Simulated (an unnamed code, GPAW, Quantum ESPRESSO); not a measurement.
# Angle-resolved view of monolayer SnO, part 4 of 7

How far below the vacuum do the levels of monolayer SnO lie, and where along the normal do they sit?

unnamed code, Quantum ESPRESSO 7.5 and GPAW 26.7.0; DFT, PBEsol, plane-wave PAW, default files, scalar-relativistic (the session's first sound run).

So far, ionisation potential, upper face (eV): step 2 (relaxation, PBEsol) 5.56; step 3 (layer-resolved bands, DOS and potential, PBEsol) 5.55; step 4 (with spin–orbit coupling, PBEsol spin-orbit) 5.56.

### Step 5. Quantum ESPRESSO: self-consistent run

This step: DFT, PBEsol, plane waves, ultrasoft GBRV pseudopotentials, scalar-relativistic (Quantum ESPRESSO 7.5).

The main run's cell is run in Quantum ESPRESSO, with other potentials, to see which digits hang on the program.

Contents of scf.in:

```
&control
  calculation = 'scf'
  prefix = 'pes'
  outdir = './tmp'
  pseudo_dir = './pp'
  tprnfor = .true.
/
&system
  ibrav = 0
  nat = 4
  ntyp = 2
  ecutwfc = 40.0
  ecutrho = 200.0
  occupations = 'smearing'
  nbnd = 28
  smearing = 'fd'
  degauss = 0.00147
/
&electrons
  conv_thr = 4e-09
  mixing_beta = 0.3
  electron_maxstep = 120
  mixing_mode = 'local-TF'
/
ATOMIC_SPECIES
Sn 118.7100 sn_pbesol_v1.4.uspp.F.UPF
O 15.9990 o_pbesol_v1.2.uspp.F.UPF
CELL_PARAMETERS angstrom
 3.750265419 -0.251764851 -0.000000000
 0.252001080 3.750249553 -0.000000000
 -0.000000000 -0.000000000 17.735520000
ATOMIC_POSITIONS crystal
Sn 0.014759085 0.014759085 0.567430690
O 1.014746120 0.514751610 0.500940657
O 0.514751610 1.014746120 0.500940657
Sn 0.514743185 0.514743185 0.434449937
K_POINTS automatic
8 8 1 0 0 0
```

Started as:

```console
$ OMP_NUM_THREADS=1 mpirun -n 8 pw.x -nk 8 -in scf.in > scf.out
```

The log of the run:

```text
Program PWSCF v.7.5 starts

     This program is part of the open-source Quantum ESPRESSO suite
     for quantum simulation of materials; please cite
         "P. Giannozzi et al., J. Phys.:Condens. Matter 21 395502 (2009);
         "P. Giannozzi et al., J. Phys.:Condens. Matter 29 465901 (2017);
         "P. Giannozzi et al., J. Chem. Phys. 152 154105 (2020);
          URL
     in publications or presentations arising from this work. More details at

     Parallel version (MPI & OpenMP), running on       8 processor cores
     Number of MPI processes:                 8
     Threads/MPI process:                     1

     MPI processes distributed on     1 nodes
     4720 MiB available memory on the printing compute node when the environment starts

     Current dimensions of program PWSCF are:
     Max number of different atomic species (ntypx) = 10
     Max number of k-points (npk) =  40000
     Max angular momentum in pseudopotentials (lmaxx) =  4

     K-points division:     npool     =       8
     Subspace diagonalization in iterative solution of the eigenvalue problem:
     a serial algorithm will be used

     G-vector sticks info
     --------------------
     sticks:   dense  smooth     PW     G-vecs:    dense   smooth      PW
     Sum         793     641    193                80639    57791    9539

     Using Slab Decomposition

     bravais-lattice index     =            0
     lattice parameter (alat)  =       7.1029  a.u.
     unit-cell volume          =    1690.8980 (a.u.)^3
     number of atoms/cell      =            4
     number of atomic types    =            2
     number of electrons       =        40.00
     number of Kohn-Sham states=           28
     kinetic-energy cutoff     =      40.0000  Ry
     charge density cutoff     =     200.0000  Ry
     scf convergence threshold =      4.0E-09
     mixing beta               =       0.3000
     number of iterations used =            8  local-TF  mixing
     Exchange-correlation= SLA  PW   PSX  PSC
                           (   1   4  10   8   0   0   0)

     celldm(1)=   7.102926  celldm(2)=   0.000000  celldm(3)=   0.000000
     celldm(4)=   0.000000  celldm(5)=   0.000000  celldm(6)=   0.000000

     crystal axes: (cart. coord. in units of alat)
               a(1) = (   0.997754  -0.066982  -0.000000 )
               a(2) = (   0.067045   0.997750  -0.000000 )
               a(3) = (  -0.000000  -0.000000   4.718517 )

     reciprocal axes: (cart. coord. in units 2 pi/alat)
               b(1) = (  0.997750 -0.067045  0.000000 )
               b(2) = (  0.066982  0.997754  0.000000 )
               b(3) = (  0.000000  0.000000  0.211931 )

     PseudoPot. # 1 for Sn read from file:
     ./pp/sn_pbesol_v1.4.uspp.F.UPF
     Pseudo is Ultrasoft + core correction, Zval = 14.0
     Generated by new atomic code, or converted to UPF format
     Using radial grid of  891 points,  6 beta functions with:
                l(1) =   0
                l(2) =   0
                l(3) =   1
                l(4) =   1
                l(5) =   2
                l(6) =   2
     Q(r) pseudized with  8 coefficients,  rinner =    1.350   1.350   1.350
                                                       1.350   1.350

     PseudoPot. # 2 for O  read from file:
     ./pp/o_pbesol_v1.2.uspp.F.UPF
     Pseudo is Ultrasoft + core correction, Zval =  6.0
     Generated by new atomic code, or converted to UPF format
     Using radial grid of  737 points,  5 beta functions with:
                l(1) =   0
                l(2) =   0
                l(3) =   1
                l(4) =   1
                l(5) =   2
     Q(r) pseudized with  8 coefficients,  rinner =    0.900   0.900   0.900
                                                       0.900   0.900

     atomic species   valence    mass     pseudopotential
     Sn               14.00   118.71000     Sn( 1.00)
     O                 6.00    15.99900     O ( 1.00)

     No symmetry found

   Cartesian axes

     site n.     atom                  positions (alat units)
         1        Sn     tau(   1) = (   0.0157155   0.0137373   2.6774311  )
         2        O      tau(   2) = (   1.0469785   0.4456239   2.3636968  )
         3        O      tau(   3) = (   0.5816289   0.9779839   2.3636968  )
         4        Sn     tau(   4) = (   0.5480979   0.4791066   2.0499592  )

     number of k points=    34  Fermi-Dirac smearing, width (Ry)=  0.0015
                       cart. coord. in units 2pi/alat
        k(    1) = (   0.0000000   0.0000000   0.0000000), wk =   0.0312500
        k(    2) = (   0.0083727   0.1247193   0.0000000), wk =   0.0625000
        k(    3) = (   0.0167454   0.2494386   0.0000000), wk =   0.0625000
        k(    4) = (   0.0251182   0.3741578   0.0000000), wk =   0.0625000
        k(    5) = (  -0.0334909  -0.4988771   0.0000000), wk =   0.0312500
        k(    6) = (   0.1247187  -0.0083806   0.0000000), wk =   0.0625000
        k(    7) = (   0.1330915   0.1163387   0.0000000), wk =   0.0625000
        k(    8) = (   0.1414642   0.2410580   0.0000000), wk =   0.0625000
        k(    9) = (   0.1498369   0.3657772   0.0000000), wk =   0.0625000
        k(   10) = (   0.0912279  -0.5072577   0.0000000), wk =   0.0625000
        k(   11) = (   0.0996006  -0.3825384   0.0000000), wk =   0.0625000
        k(   12) = (   0.1079733  -0.2578191   0.0000000), wk =   0.0625000
        k(   13) = (   0.1163460  -0.1330999   0.0000000), wk =   0.0625000
        k(   14) = (   0.2494375  -0.0167612   0.0000000), wk =   0.0625000
        k(   15) = (   0.2578102   0.1079581   0.0000000), wk =   0.0625000
        k(   16) = (   0.2661829   0.2326774   0.0000000), wk =   0.0625000
[...]
k(   27) = (   0.3490381  -0.3992996   0.0000000), wk =   0.0625000
        k(   28) = (   0.3574108  -0.2745803   0.0000000), wk =   0.0625000
        k(   29) = (   0.3657835  -0.1498610   0.0000000), wk =   0.0625000
        k(   30) = (  -0.4988750   0.0335223   0.0000000), wk =   0.0312500
        k(   31) = (  -0.4905023   0.1582416   0.0000000), wk =   0.0625000
        k(   32) = (  -0.4821295   0.2829609   0.0000000), wk =   0.0625000
        k(   33) = (  -0.4737568   0.4076801   0.0000000), wk =   0.0625000
        k(   34) = (  -0.5323659  -0.4653548   0.0000000), wk =   0.0312500

     Dense  grid:    80639 G-vectors     FFT dimensions: (  32,  32, 160)

     Smooth grid:    57791 G-vectors     FFT dimensions: (  30,  30, 135)

[...]
negative rho (up, down):  2.205E-04 0.000E+00

     total energy              =    -382.34422408 Ry
     estimated scf accuracy    <       0.00000001 Ry

     iteration # 19     ecut=    40.00 Ry     beta= 0.30
     Davidson diagonalization with overlap
     ethr =  2.75E-11,  avg # of iterations =  2.9

     negative rho (up, down):  2.201E-04 0.000E+00

     total energy              =    -382.34422408 Ry
     estimated scf accuracy    <          5.3E-09 Ry

     iteration # 20     ecut=    40.00 Ry     beta= 0.30
     Davidson diagonalization with overlap
     ethr =  1.32E-11,  avg # of iterations =  2.1

     negative rho (up, down):  2.192E-04 0.000E+00

     End of self-consistent calculation

          k = 0.0000 0.0000 0.0000 (  7203 PWs)   bands (ev):

   -22.1313 -21.7110 -21.6627 -21.6627 -21.6357 -21.6070 -21.5998 -21.5737
   -21.5653 -21.5653 -20.4772 -17.6318  -8.7659  -6.4887  -6.4885  -5.2608
    -3.7776  -3.3117  -3.3108  -1.6405   1.6613   1.6981   3.6579   3.9252
     4.1321   4.1324   5.0044   6.0586

          k = 0.0084 0.1247 0.0000 (  7177 PWs)   bands (ev):

   -22.1248 -21.7102 -21.6637 -21.6623 -21.6461 -21.6402 -21.6007 -21.5987
   -21.5653 -21.5555 -20.3200 -17.7131  -8.7226  -6.4909  -6.3857  -5.4703
    -3.9694  -3.4581  -3.2847  -1.6126   1.9957   2.0715   3.4361   3.8648
     4.1007   4.2791   5.1009   5.2330

          k = 0.0167 0.2494 0.0000 (  7220 PWs)   bands (ev):

   -22.1069 -21.8102 -21.6668 -21.6664 -21.6595 -21.6506 -21.5947 -21.5838
   -21.5668 -21.5511 -19.9331 -17.9595  -8.5800  -6.3924  -6.1357  -6.0872
    -4.3128  -3.8608  -3.1417  -1.5752   2.4520   2.5825   2.9282   3.8122
     4.3894   4.6429   4.6981   5.7889

          k = 0.0251 0.3742 0.0000 (  7244 PWs)   bands (ev):

   -22.0763 -21.9349 -21.6688 -21.6613 -21.6541 -21.6529 -21.5875 -21.5714
   -21.5628 -21.5465 -19.4253 -18.3617  -8.2811  -6.9952  -6.0583  -5.6234
    -4.8570  -4.4260  -2.6889  -1.6795   1.7875   2.0287   3.8794   4.1223
     5.2155   5.3078   5.4775   6.5439

          k =-0.0335-0.4989 0.0000 (  7238 PWs)   bands (ev):

   -22.0231 -22.0230 -21.6678 -21.6678 -21.6497 -21.6497 -21.5789 -21.5789
   -21.5484 -21.5484 -18.8751 -18.8751  -7.7526  -7.7526  -5.5029  -5.5029
    -5.0453  -5.0453  -2.0934  -2.0933   1.6026   1.6027   4.4753   4.4754
     6.1663   6.1665   6.4237   6.4238

          k = 0.1247-0.0084 0.0000 (  7177 PWs)   bands (ev):

   -22.1248 -21.7102 -21.6637 -21.6623 -21.6461 -21.6402 -21.6007 -21.5987
[...]
4.1007   4.2791   5.1009   5.2330

          k = 0.1331 0.1163 0.0000 (  7192 PWs)   bands (ev):

[...]
4.1498   4.2820   4.9764   5.4318

          k = 0.1415 0.2411 0.0000 (  7230 PWs)   bands (ev):

[...]
4.3532   4.5634   4.8304   5.9677

          k = 0.1498 0.3658 0.0000 (  7235 PWs)   bands (ev):

[...]
4.7900   5.3862   5.5709   5.6836

          k = 0.0912-0.5073 0.0000 (  7234 PWs)   bands (ev):

[...]
5.2969   5.2971   6.3679   6.3681

          k = 0.0996-0.3825 0.0000 (  7235 PWs)   bands (ev):

[...]
4.7898   5.3863   5.5709   5.6836

          k = 0.1080-0.2578 0.0000 (  7230 PWs)   bands (ev):

[...]
4.3532   4.5635   4.8305   5.9678

          k = 0.1163-0.1331 0.0000 (  7192 PWs)   bands (ev):

[...]
4.1500   4.2820   4.9764   5.4319

          k = 0.2494-0.0168 0.0000 (  7220 PWs)   bands (ev):

[...]
4.3894   4.6429   4.6981   5.7889

          k = 0.2578 0.1080 0.0000 (  7230 PWs)   bands (ev):

[...]
4.3532   4.5634   4.8304   5.9672

          k = 0.2662 0.2327 0.0000 (  7230 PWs)   bands (ev):

[...]
4.0447   4.8897   5.0754   5.3993

          k = 0.2746 0.3574 0.0000 (  7214 PWs)   bands (ev):

[...]
k = 0.2159-0.5156 0.0000 (  7222 PWs)   bands (ev):

[...]
k = 0.2243-0.3909 0.0000 (  7214 PWs)   bands (ev):

[...]
k = 0.2327-0.2662 0.0000 (  7234 PWs)   bands (ev):

[...]
k = 0.2411-0.1415 0.0000 (  7230 PWs)   bands (ev):

[...]
k = 0.3742-0.0251 0.0000 (  7244 PWs)   bands (ev):

[...]
k = 0.3825 0.0996 0.0000 (  7235 PWs)   bands (ev):

[...]
k = 0.3909 0.2243 0.0000 (  7214 PWs)   bands (ev):

[...]
k = 0.3993 0.3490 0.0000 (  7236 PWs)   bands (ev):

[...]
k = 0.3407-0.5240 0.0000 (  7232 PWs)   bands (ev):

[...]
k = 0.3490-0.3993 0.0000 (  7236 PWs)   bands (ev):

[...]
5.1784   5.5406   6.0448   6.3412

          k = 0.3574-0.2746 0.0000 (  7214 PWs)   bands (ev):

[...]
4.5358   5.2159   5.8835   6.2005

          k = 0.3658-0.1499 0.0000 (  7235 PWs)   bands (ev):

[...]
4.7898   5.3863   5.5709   5.6836

          k =-0.4989 0.0335 0.0000 (  7238 PWs)   bands (ev):

[...]
6.1663   6.1665   6.4237   6.4238

          k =-0.4905 0.1582 0.0000 (  7234 PWs)   bands (ev):

[...]
5.2969   5.2971   6.3678   6.3679

          k =-0.4821 0.2830 0.0000 (  7222 PWs)   bands (ev):

[...]
-21.5439 -21.5438 -18.7289 -18.7288  -8.6331  -8.6327  -5.8734  -5.8732
    -3.5373  -3.5368  -2.1015  -2.1013   1.6725   1.6726   4.1502   4.1503
     5.2332   5.2333   6.7283   6.7285

          k =-0.4738 0.4077 0.0000 (  7232 PWs)   bands (ev):

   -22.0741 -22.0741 -21.6626 -21.6626 -21.6293 -21.6292 -21.5612 -21.5611
   -21.5393 -21.5393 -18.6214 -18.6212  -9.1637  -9.1633  -5.7603  -5.7601
    -2.8790  -2.8785  -2.1516  -2.1513   1.6283   1.6283   3.7297   3.7298
     5.3933   5.3933   5.9981   5.9982

          k =-0.5324-0.4654 0.0000 (  7260 PWs)   bands (ev):

   -22.0845 -22.0844 -21.6646 -21.6645 -21.6214 -21.6214 -21.5584 -21.5584
   -21.5368 -21.5367 -18.5756 -18.5754  -9.3668  -9.3664  -5.6915  -5.6912
    -2.6341  -2.6336  -2.1764  -2.1761   1.5667   1.5668   3.7315   3.7317
     4.8989   4.8991   6.2409   6.2411

     the Fermi energy is    -0.3864 ev

!    total energy              =    -382.34422409 Ry
     estimated scf accuracy    <          7.9E-10 Ry
     smearing contrib. (-TS)   =       0.00000000 Ry
     internal energy E=F+TS    =    -382.34422409 Ry

     The total energy is F=E-TS. E is the sum of the following terms:
     one-electron contribution =   -1518.77713907 Ry
     hartree contribution      =     773.26649039 Ry
     xc contribution           =     -99.57290993 Ry
     ewald contribution        =     462.73933452 Ry

     convergence has been achieved in  20 iterations

     negative rho (up, down):  2.192E-04 0.000E+00

     Forces acting on atoms (cartesian axes, Ry/au):

     atom    1 type  1   force =    -0.00000778   -0.00000705    0.00265399
     atom    2 type  2   force =     0.00000382   -0.00000031   -0.00000123
     atom    3 type  2   force =     0.00000021    0.00000366   -0.00000134
     atom    4 type  1   force =     0.00000375    0.00000370   -0.00265142

     Total force =     0.003752     Total SCF correction =     0.000081

     XML data file, charge density, pseudopotentials, collected wavefunctions

     Called by init_run:

     Called by electrons:

     Called by c_bands:

     Called by *egterg:

     Called by h_psi:

     General routines

     Parallel routines

=------------------------------------------------------------------------------=
   JOB DONE.
=------------------------------------------------------------------------------=
```

Numbers from this step:

| Item | Value |
| --- | --- |
| free energy | -5202.0582 eV |
| Fermi energy | -0.3864 eV |
| gap on the k-mesh | 3.007 eV |

### Step 6. Quantum ESPRESSO: planar potential

pp.x writes the bare plus Hartree potential and average.x takes its planar mean, whose flat part in the vacuum is the vacuum level.

Contents of pp.in:

```
&inputpp
  prefix = 'pes'
  outdir = './tmp'
  filplot = 'v.dat'
  plot_num = 11
/
```

Contents of average.in:

```
1
v.dat
1.0
400
3
3.779
```

Started as:

```console
$ OMP_NUM_THREADS=1 pp.x -in pp.in > pp.out
$ OMP_NUM_THREADS=1 average.x < average.in > average.out
```

The log of the run:

```text
[banner, memory and clock lines left out]
Program POST-PROC v.7.5 starts

          URL

     ./tmp/pes.save/

     IMPORTANT: XC functional enforced from input :
     Exchange-correlation= PBESOL
                           (   1   4  10   8   0   0   0)
     Any further DFT definition will be discarded
     Please, verify this is what you really want

     G-vector sticks info

     negative rho (up, down):  2.192E-04 0.000E+00

     Calling punch_plot, plot_num =  11
     Writing data to file  v.dat
     Message from routine chdens:
     namelist plot not found or invalid, exiting
```

This step gave:

| Property | Result |
| --- | --- |
| ionisation potential, upper face | 5.554 eV |
| upper vacuum level less the lowest empty level (Kohn–Sham affinity) | 2.547 eV |
| ionisation potential, lower face | 5.554 eV |

From the valence-band maximum. The planar mean, electrostatic potential by z:

| z (Å) | planar mean, electrostatic potential (eV) |
| --- | --- |
| 0 | 5.55 |
| 1 | 5.55 |
| 2 | 5.55 |
| 3 | 5.55 |
| 4 | 5.55 |
| 5 | 5.51 |
| 6 | 5.01 |
| 7 | -1.31 |
| 8 | -7.39 |
| 9 | -8.77 |
| 10 | -8.81 |
| 11 | 1.71 |
| 12 | 5.25 |
| 13 | 5.53 |
| 14 | 5.55 |
| 15 | 5.55 |
| 16 | 5.55 |
| 17 | 5.55 |

(Part 4 of 7 ends here.)

[Logs are printed without paths, hosts, clocks, repeated set-up lines and the standing remarks that a program may print on its own settings, such as how far it seeks lower states.]

[Hosts, paths, dates, database ids (printed as entryN), source tags and the programs' standing remarks are cut or masked in the printed files.]

[Maps of the electrostatic potential energy from the unnamed code leave out the sawtooth potential of an applied field or a dipole correction, so their vacuum need not be flat; work functions include it.]
